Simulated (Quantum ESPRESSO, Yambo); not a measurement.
# Excitons of Mg2Ge (Fm-3m): kernels and approximations, part 2 of 2

Wanted: excitons and ε₂ of Mg2Ge (Fm-3m).

Quantum ESPRESSO 7.5 and Yambo 5.3.0; PBE and many-body steps on it, plane waves. Known limits of the many-body steps: not at the basis limit; mesh may overstate the screening; no spin-orbit coupling; coarse k mesh; bindings not settled in the k mesh.

So far. Step 9 (Finite momentum (q 3)): The lowest state lies at 1.390 eV. Step 12 (Empty states on the mesh, 6×6×6 mesh, 89 bands): On this mesh the gap is 0.135 eV.

The database entry behind the starting cell differs from later determinations by our own check (0.1 to 0.3 % short, probably kX units), so it need not match the best structure at ambient conditions.

## (14) k mesh (6×6×6)

This step: Bethe-Salpeter equation on PBE with a scissors shift, plane waves, norm-conserving pseudopotentials.

The input, bse11.in:

```
optics
bss
bse
em1s
dipoles
rim_cut
RandQpts= 1000000
RandGvec= 1 RL
Chimod= "HARTREE"
BSKmod= "SEX"
BSEmod= "resonant"
BSSmod= "d"
BSENGexx= 30 Ry
BSENGBlk= 4 Ry
% BSEQptR
 1 | 1 |
%
% BSEBands
 19 | 25 |
%
% BEnRange
 0 | 5 | eV
%
% BDmRange
 0.1 | 0.1 | eV
%
BEnSteps= 101
% BLongDir
 1 | 0 | 0 |
%
% BndsRnXs
 1 | 89 |
%
NGsBlkXs= 4 Ry
% LongDrXs
 1 | 1 | 1 |
%
% KfnQP_E
 0.575 | 1.0 | 1.0 |
%
WRbsWF
```

Run with:

```console
$ OMP_NUM_THREADS=1 mpirun -n 4 yambo -F bse11.in -J bse11 -C bse11 > bse11.log
```

Numbers from this step:

```
transitions in the window                                      : 2592
direct gap of the transition levels                            : 1.620 eV
lowest state                                                   : 1.558 eV
first strong exciton (over a fiftieth of the strongest listed) : 1.558 eV
binding of the lowest state below the direct gap               : 0.06279 eV
Coulomb term of one mesh cell                                  : 0.07504 eV
```

The binding is 0.84 times the screened Coulomb term of one mesh cell (0.08 eV), so it is not shown settled.

The lowest state lies at 1.558 eV, 0.063 eV under the direct gap.

Field along x; broadening 0.1 eV; transition window only. Limits: finite bands, cutoff and mesh; no spin-orbit coupling; exciton not shown settled in the k mesh. ε₂ against photon energy; read off at these points:

```
photon energy (eV)    BSE  no electron-hole interaction
              0.00  0.411                         0.341
              0.15  0.469                         0.384
              0.25  0.515                         0.417
              0.40  0.601                         0.479
              0.55  0.713                         0.556
              0.70  0.866                         0.659
              0.80   1.00                         0.749
              0.95   1.30                         0.933
              1.10   1.82                          1.23
              1.20   2.44                          1.56
              1.35   4.72                          2.58
              1.50   14.7                          6.41
              1.55   19.0                          9.73
              1.60   16.9                          13.4
              1.75   7.74                          6.96
              1.90   8.88                          5.07
              2.05   19.2                          7.34
              2.15   44.8                          12.4
              2.25   77.5                          26.8
              2.30   66.5                          40.3
              2.45   27.5                          47.1
              2.55   20.7                          24.5
              2.70   29.8                          18.1
              2.85   67.3                          25.7
              2.90   75.1                          35.4
              2.95   65.4                          50.6
              3.10   60.5                          67.8
              3.25   30.0                          82.3
              3.40   18.6                          42.8
              3.50   10.6                          28.7
              3.65   6.70                          11.7
              3.80   6.64                          8.80
              3.90   8.68                          10.6
              4.00   13.0                          14.6
              4.05   12.4                          17.3
              4.20   8.76                          14.4
              4.30   7.02                          10.1
              4.45   5.67                          7.70
              4.60   4.23                          5.08
              4.75   7.25                          6.97
              4.85   8.30                          10.0
              5.00   5.45                          6.89
```

## (15) The runs together

```
                                   run   mesh  transitions  broadening (eV)  direct gap (eV)  lowest state (eV)  binding (eV)  mesh cell's term (eV)  tallest peak (eV)  height
                              excitons  4×4×4          768              0.1            1.620              1.567         0.053                  0.069               2.20     147
            triplet (no exchange term)  4×4×4          768              0.1            1.620              1.545         0.076                  0.069                  -       -
                   beyond Tamm-Dancoff  4×4×4          768              0.1            1.620              1.566         0.054                  0.069               2.20     142
                 finite momentum (q 2)  4×4×4          768              0.1                -              1.887             -                      -                  -       -
                 finite momentum (q 3)  4×4×4          768              0.1                -              1.390             -                      -               4.25    1.93
RPA with local fields (no direct term)  4×4×4          768              0.1            1.620                  -             -                      -               3.30     111
                        k mesh (6×6×6)  6×6×6         2592              0.1            1.620              1.558         0.063                  0.075               2.25    77.5
```

## (16) Outcome

- excitons: lowest state 1.567 eV (not settled in the k mesh)
- triplet (no exchange term): lowest state 1.545 eV (not settled in the k mesh)
- beyond Tamm-Dancoff: lowest state 1.566 eV (not settled in the k mesh)
- finite momentum (q 2): lowest state 1.887 eV (not settled in the k mesh)
- finite momentum (q 3): lowest state 1.390 eV (not settled in the k mesh)
- RPA with local fields (no direct term): tallest peak 3.3 eV
- k mesh (6×6×6): lowest state 1.558 eV (not settled in the k mesh)

On the 4×4×4 mesh the lowest exciton lies at 1.567 eV, 0.053 eV below the direct gap; one cell of the mesh carries a screened Coulomb term of 0.07 eV, so this binding is not shown settled. Triplet (no exchange term), against «excitons (4×4×4)»: the lowest state moves by −0.023 eV (keys changed: BSENGexx, BEnSteps and BEnRange). Triplets are dark. Beyond Tamm-Dancoff, against «excitons (4×4×4)»: the lowest state stays within 0.01 eV (keys changed: BSEmod, BEnSteps and BEnRange). Finite momentum (q 2), against «excitons (4×4×4)»: the lowest state moves by +0.320 eV (keys changed: BSEQptR, BEnSteps and BEnRange). Finite momentum (q 3), against «excitons (4×4×4)»: the lowest state moves by −0.177 eV (keys changed: BSEQptR, BEnSteps and BEnRange). RPA with local fields (no direct term), against «excitons (4×4×4)»: the tallest peak goes from 2.20 eV to 3.30 eV (keys changed: BSKmod, BSSmod and BSHayTrs). k mesh (6×6×6), against «excitons (4×4×4)»: the lowest state moves by −0.010 eV (keys changed: BndsRnXs, NGsBlkXs, BSENGBlk, BEnSteps, BEnRange and the mesh). Lines within a few meV of each other can be one level split by numerical noise, or distinct levels. Screening is static and electronic alone, and only transitions inside the band window count. The RPA ε∞ on this mesh reaches over 25; with a narrow direct gap a coarse mesh can overstate it, and the correction is then too small. The many-body steps are scalar-relativistic: spin-orbit coupling is not in them.

[Paths, hosts, dates, memory and timing lines, banners, echoed tables and standing remarks are left out of the program output.]

[Logs are printed without paths, hosts, clocks, repeated set-up lines and the standing remarks that a program may print on its own settings, such as how far it seeks lower states.]

[Runs of the session that timed out or met a known fault of the program may be left out.]

[Hosts, paths, dates, database ids (printed as entryN), source tags and the programs' standing remarks are cut or masked in the printed files.]
